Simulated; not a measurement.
**Where Li_i (8-fold void) puts its levels in the gap of Li2O (Fm-3m)**

Charge states of Li_i (8-fold void) in Li2O (Fm-3m), set against the band edges. Model: a cell of 81 host atoms with 1 Li put in.

Method: place-levels on PBEsol runs: charge-transition levels and formation energies with image-charge correction and potential alignment at the atomic sites; PAW set soft_1.

**1. The structure**

The cell holds 82 atoms: 55 Li and 27 O. Cell: a = 9.712 Å, b = 9.712 Å, c = 9.712 Å, α = 60.0°, β = 60.0°, γ = 60.0°. It derives from Li2O (space group Fm-3m). Nearest the centre at fractional (0.167, 0.833, 0.833): Li82 at 0.00 Å, Li16 at 1.98 Å, Li53 at 1.98 Å, Li22 at 1.98 Å, Li26 at 1.98 Å, Li20 at 1.98 Å, Li79 at 1.98 Å, Li8 at 1.98 Å.

The host's dielectric constants go in as inputs: 2.94 for the electrons alone, 7.44 with the ions, from a response run on this crystal (DFPT, PBEsol) at that run's own cell.

The cell's shortest repeat is 9.7 Å.

**2. The runs of each charge state**

Levels follow from differences of total energies between charge states, each relaxed by itself.

Random displacements of about 0.05 Å break the site symmetry at the start, so that the relaxation can reach a distorted minimum if there is one. Forces are taken at one point at (¼, ¼, ¼). The cell holds 1 electron more than the neutral one, with a uniform background that keeps it neutral on the whole.

The sampling was tested on the host first: at the k-points planned (1x1x1 shifted 0.25 0.25 0.25) its energy lies 0.004 eV an atom from the dense-mesh value, under the bound of 0.02 eV set for this test; that bounds the host's error, not the defect's.

One of the inputs; charge, spin and start change from state to state.

File qm1.relax_smeared/input.yaml:

```yaml
crystal:
  lattice:
    - [0.0, 6.86718926, 6.86718926]
    - [6.86718926, 0.0, 6.86718926]
    - [6.86718926, 6.86718926, 0.0]
  atoms:
    - { symbol: Li, position: [0.25, 0.25, 0.25] }
    - { symbol: Li, position: [0.08333333, 0.08333333, 0.08333333] }
    - { symbol: O, position: [0.0, 0.0, 0.0] }
[... 4 atom lines left out ...]
    - { symbol: Li, position: [0.08333333, 0.08333333, 0.75] }
    - { symbol: O, position: [0.0, 0.0, 0.66666667] }
[... 3 atom lines left out ...]
    - { symbol: Li, position: [0.25, 0.58333333, 0.58333333] }
[... 2 atom lines left out ...]
    - { symbol: Li, position: [0.25, 0.58333333, 0.91666667] }
[... 3 atom lines left out ...]
    - { symbol: Li, position: [0.08333333, 0.75, 0.08333333] }
    - { symbol: O, position: [0.0, 0.66666667, 0.0] }
    - { symbol: Li, position: [0.25, 0.91666667, 0.58333333] }
[... 2 atom lines left out ...]
    - { symbol: Li, position: [0.25, 0.91666667, 0.91666667] }
    - { symbol: Li, position: [0.08333333, 0.75, 0.75] }
[... 9 atom lines left out ...]
    - { symbol: O, position: [0.33333333, 0.0, 0.66666667] }
[... 1 atom line left out ...]
    - { symbol: Li, position: [0.41666667, 0.41666667, 0.08333333] }
[... 1 atom line left out ...]
    - { symbol: Li, position: [0.58333333, 0.58333333, 0.58333333] }
[... 3 atom lines left out ...]
    - { symbol: Li, position: [0.41666667, 0.41666667, 0.75] }
[... 3 atom lines left out ...]
    - { symbol: O, position: [0.33333333, 0.66666667, 0.0] }
[... 1 atom line left out ...]
    - { symbol: Li, position: [0.41666667, 0.75, 0.41666667] }
[... 2 atom lines left out ...]
    - { symbol: Li, position: [0.41666667, 0.75, 0.75] }
    - { symbol: O, position: [0.33333333, 0.66666667, 0.66666667] }
[... 24 atom lines left out ...]
    - { symbol: Li, position: [0.91666667, 0.91666667, 0.91666667] }
[... 2 atom lines left out ...]
    - { symbol: Li, position: [0.166667, 0.833333, 0.833333] }
  host:
    repeats: [3, 3, 3]
    atoms:
      - { symbol: Li, position: [0.75, 0.75, 0.75] }
      - { symbol: Li, position: [0.25, 0.25, 0.25] }
      - { symbol: O, position: [0.0, 0.0, 0.0] }
total_charge: -1
basis:
  ecutwfc: 420
  xc_grid: 2
hamiltonian:
  xc: pbesol
  pseudopotentials: { kind: paw, paw: { folder: soft_1 }, xc_functional: pbe }
kpoints:
  mp_grid: { grid: [1, 1, 1], shift: [0.25, 0.25, 0.25] }
scf:
  occupations: { method: fermi_dirac, width: 0.01 }
  max_iter: 60
output:
  forces: true
  charged_corrections:
    epsilon: 2.94
    static_epsilon: 7.44
    defect_position: [0.166667, 0.833333, 0.833333]
relax:
  f_tol: 0.02
  max_steps: 80
  random_displacement: { amplitude: 0.05, seed: 909 }
checkpoint:
  write: "../qm1.relax_smeared.run"
  compress: false
  write_wavefunctions: true
  write_every: 100000
```

Command:

```console
$ dft run input.yaml --threads 4 --pin off --max-ram 7536MiB --backend cpu --events-out ev --progress --plain --runs-dir out
```

The relaxed structure is kept and the sampling changed to a 2×2×2 shifted mesh.

The run of this state that the levels use, under PBEsol:

File qm1.point/input.yaml:

```yaml
crystal:
  checkpoint: "../qm1.relax_smeared.run"
  host: checkpoint
total_charge: -1
basis:
  ecutwfc: 420
  xc_grid: 2
hamiltonian:
  xc: pbesol
  pseudopotentials: { kind: paw, paw: { folder: soft_1 }, xc_functional: pbe }
kpoints:
  mp_grid: { grid: [2, 2, 2], shift: [0.5, 0.5, 0.5] }
scf:
  occupations: { method: fermi_dirac, width: 0.01 }
  max_iter: 60
output:
  forces: true
  eigenvalues: true
  charged_corrections:
    epsilon: 2.94
    static_epsilon: 7.44
    defect_position: [0.166667, 0.833333, 0.833333]
  eigenstates: { localisation: true }
  populations: true
  band_densities: [{ bands: [v1, v1] }, { bands: [c1, c1] }]
  write_density: true
  write_potential: true
  volumetric_format: npy
checkpoint:
  read: "../qm1.relax_smeared.run"
  write: "../qm1.point.run"
  compress: false
  write_wavefunctions: false
  write_every: 100000
```

Relaxations under PBEsol at one point at (¼, ¼, ¼); times on 4 threads of Arm Neoverse V2, shared host:

| charge | moment (μB) | occupations | outcome | steps | largest displacement against the far atoms (Å) | time |
| --- | --- | --- | --- | --- | --- | --- |
| −1 | 0 | fixed | not converged | - | - | 19 s |
| −1 | 0 | fermi-dirac | converged | 17 | 0.15 | 98 s |
| 0 | 1 | fixed | converged | 12 | 0.14 | 3.1 min |
| +1 | 0 | fixed | converged | 5 | 0.14 | 33 s |
| −1 | 2 | fixed | converged | 9 | 0.15 | 2.4 min |

Single points under PBEsol at a 2×2×2 shifted mesh; times on 4 threads of Arm Neoverse V2, shared host:

```
charge  moment (μB)  occupations    outcome     time
    −1            0  fermi-dirac  converged     60 s
     0            1  fermi-dirac  converged  2.2 min
    +1            0  fermi-dirac  converged     56 s
    −1            2  fermi-dirac  converged  2.2 min
```

Distances (Å) from Li82 to the nearest atoms after relaxation with PBEsol:

| charge | moment (μB) | 1. | 2. | 3. | 4. | 5. | 6. |
| --- | --- | --- | --- | --- | --- | --- | --- |
| −1 | 0 | Li 2.12 | Li 2.12 | Li 2.13 | Li 2.13 | Li 2.13 | Li 2.13 |
| −1 | 2 | Li 2.12 | Li 2.12 | Li 2.12 | Li 2.12 | Li 2.13 | Li 2.13 |
| 0 | 1 | Li 2.12 | Li 2.12 | Li 2.12 | Li 2.12 | Li 2.12 | Li 2.12 |
| +1 | 0 | Li 2.12 | Li 2.12 | Li 2.12 | Li 2.12 | Li 2.12 | Li 2.12 |

**3. Levels against the band edges, PBEsol**

A charged cell interacts with its images and the background, and its potential has another zero than the host's. place-levels removes the first by a point-charge model, screened by the static dielectric constant since the ions have relaxed around the charge, and the second by comparing potentials at atoms far from the defect.

The host is a run of the defect-free crystal in the same cutoffs, grids and k-points, so that basis and sampling errors cancel in part in the differences. The host is run in a cell of 3 atoms on a matching mesh. Its band edges are searched through the zone by a band path, so the gap is smaller than, or equal to, that on the mesh. Chemical potentials are energies per atom of Li (bcc), run with the same functional and cutoff.

File levels.point.yaml:

```yaml
host:
  run: host.point.run
states: [qm1.point.run, q0_M1.point.run, qp1.point.run, qm1_M2.point.run]
geometry_from:
  qm1.point.run: qm1.relax_smeared.run
  q0_M1.point.run: q0_M1.relax.run
  qp1.point.run: qp1.relax.run
  qm1_M2.point.run: qm1_M2.relax.run
  host.point.run: host.relax.run
chemical_potentials:
  Li:
    energy: -202.997011
    dataset: <sha256 of the dataset>
epsilon: 2.94
static_epsilon: 7.44
vertical:
  - { from: qm1.point.run, to: qm1.point_neutral.run }
  - { from: qp1.point.run, to: qp1.point_neutral.run }
  - { from: qm1_M2.point.run, to: qm1_M2.point_neutral.run }
```

Command:

```console
$ dft place-levels levels.point.yaml -- --threads 4 --pin off --max-ram 7536MiB
```

Numbers of over 12 decimals in the logs are rounded to 6 here.

Output:

```text
[... repeated set-up lines and file paths are left out, and long positions are rounded to six places ...]
(+1/0) 4.915 eV above the valence edge, in the conduction band
(0/-1) 5.060 eV above the valence edge (+5.421 eV without the band-filling correction), in the conduction band
formation energy of charge +1: -1.418 eV with the Fermi level at the valence edge
formation energy of charge 0: +3.497 eV with the Fermi level at the valence edge
formation energy of charge -1: +8.557 eV with the Fermi level at the valence edge
vertical -1 to 0: no energy, since no alignment is typed
  the change from vertical[0].from (qm1.point.run) to vertical[0].to (qm1.point_neutral.run): by its potential at epsilon 2.94 it is spread over the cell along a vector, with an rms radius of about 6.6 Å (3.8 3.8 3.8 Å across the planes of the cell's [...]
vertical +1 to 0: no energy, since no alignment is typed
  the change from vertical[1].from (qp1.point.run) to vertical[1].to (qp1.point_neutral.run): by its potential at epsilon 2.94 it is spread over the cell along a vector, with an rms radius of about 6.6 Å (3.8 3.8 3.8 Å across the planes of the cell's [...]
vertical -1 to 0: no energy, since no alignment is typed
  the change from vertical[2].from (qm1_M2.point.run) to vertical[2].to (qm1_M2.point_neutral.run): by its potential at epsilon 2.94 it is spread over the cell along a vector, with an rms radius of about 6.0 Å (3.3 3.2 3.8 Å across the planes of the cell's [...]
  edges by pbesol, gap 4.880 eV; the host is sampled to repeats of 19.42 Å
  the defect's cells are sampled to repeats of 19.42 Å, like sampling
  charge +1: -26394.2589 eV with its correction of +0.394 eV, at epsilon 7.44, aligned at sites: +0.0712 eV, mean over 35 atomic sites at or beyond 4.86 Å from the defect at [0.1667, 0.8333, 0.8333], with +0.000000 for the charge's moments and without [...]
  charge 0: +0.000 eV for its dipole among its images, +0.000 omitted
  charge -1: -26378.0284 eV with its correction of +0.074 eV, at epsilon 7.44, aligned at sites: +0.2492 eV, mean over 35 atomic sites at or beyond 4.86 Å from the defect at [0.1667, 0.8333, 0.8333], with +0.000000 for the charge's moments and without [...]
  charge -1: states[3] (qm1_M2.point.run) stands 0.201 eV higher, with a moment of 2.00 μB against 0.00
  states[3] (qm1_M2.point.run): levels filled in part (TS 0.003 eV): its energy is of no whole electron's
  of states[2] (qp1.point.run): how wide its charge is, is not read beside other atoms or cores, and a band state would take no correction. [...]
  of states[1] (q0_M1.point.run): its displacements don't fall off away from the defect: farther atoms stand 0.02 Å off the host's places. [...]
  of states[0] (qm1.point.run): it parts from the run at its places by a charge that spreads by about 3.8 Å along one vector (1.4 Å or more is wide), by its potential at epsilon 2.94, taken for that of held ions (one typed too small widens it), where the cell [...]
  of states[3] (qm1_M2.point.run): it parts from the run at its places by a charge that spreads by about 3.8 Å along one vector (1.4 Å or more is wide), by its potential at epsilon 2.94, taken for that of held ions (one typed too small widens it), where the [...]
  of vertical[0].from (qm1.point.run): its displacements don't fall off away from the defect: farther atoms stand 0.019 Å off the host's places. [...]
  of vertical[0].to (qm1.point_neutral.run): its displacements don't fall off away from the defect: farther atoms stand 0.019 Å off the host's places. [...]
  of vertical[1].from (qp1.point.run): its displacements don't fall off away from the defect: farther atoms stand 0.011 Å off the host's places. [...]
  vertical[1].to (qp1.point_neutral.run): levels filled in part (TS 0.004 eV): its energy is of no whole electron's
  of vertical[1].to (qp1.point_neutral.run): its displacements don't fall off away from the defect: farther atoms stand 0.011 Å off the host's places. [...]
  vertical[2].from (qm1_M2.point.run): levels filled in part (TS 0.003 eV): its energy is of no whole electron's
  of vertical[2].from (qm1_M2.point.run): its displacements don't fall off away from the defect: farther atoms stand 0.019 Å off the host's places. [...]
  vertical[2].to (qm1_M2.point_neutral.run): levels filled in part (TS 0.003 eV): its energy is of no whole electron's
  of vertical[2].to (qm1_M2.point_neutral.run): its displacements don't fall off away from the defect: farther atoms stand 0.019 Å off the host's places. [...]
```

Run time: 0.44 s. Hardware: 4 threads of Arm Neoverse V2, shared host.

Under PBEsol the gap is 4.88 eV, (+1/0) 4.91 (outside the gap), (0/−1) 5.06 (outside the gap) (with band filling) eV.

(Part 1 of 2 ends here.)

[Logs are printed without paths, hosts, clocks, repeated set-up lines and the standing remarks that a program may print on its own settings, such as how far it seeks lower states.]

[Hosts, paths, dates, database ids (printed as entryN), source tags and the programs' standing remarks are cut or masked in the printed files.]

[Where a table of states has a column of steps, it counts the stored structures, which are thinned; the runs took as many ionic steps or more.]

[A defect's name tells the site on which it was built; relaxed atoms can leave that site.]

[For some hosts the program warned that the k-mesh of the response run may be too coarse for force constants and the static dielectric constant; such warnings are not shown here.]
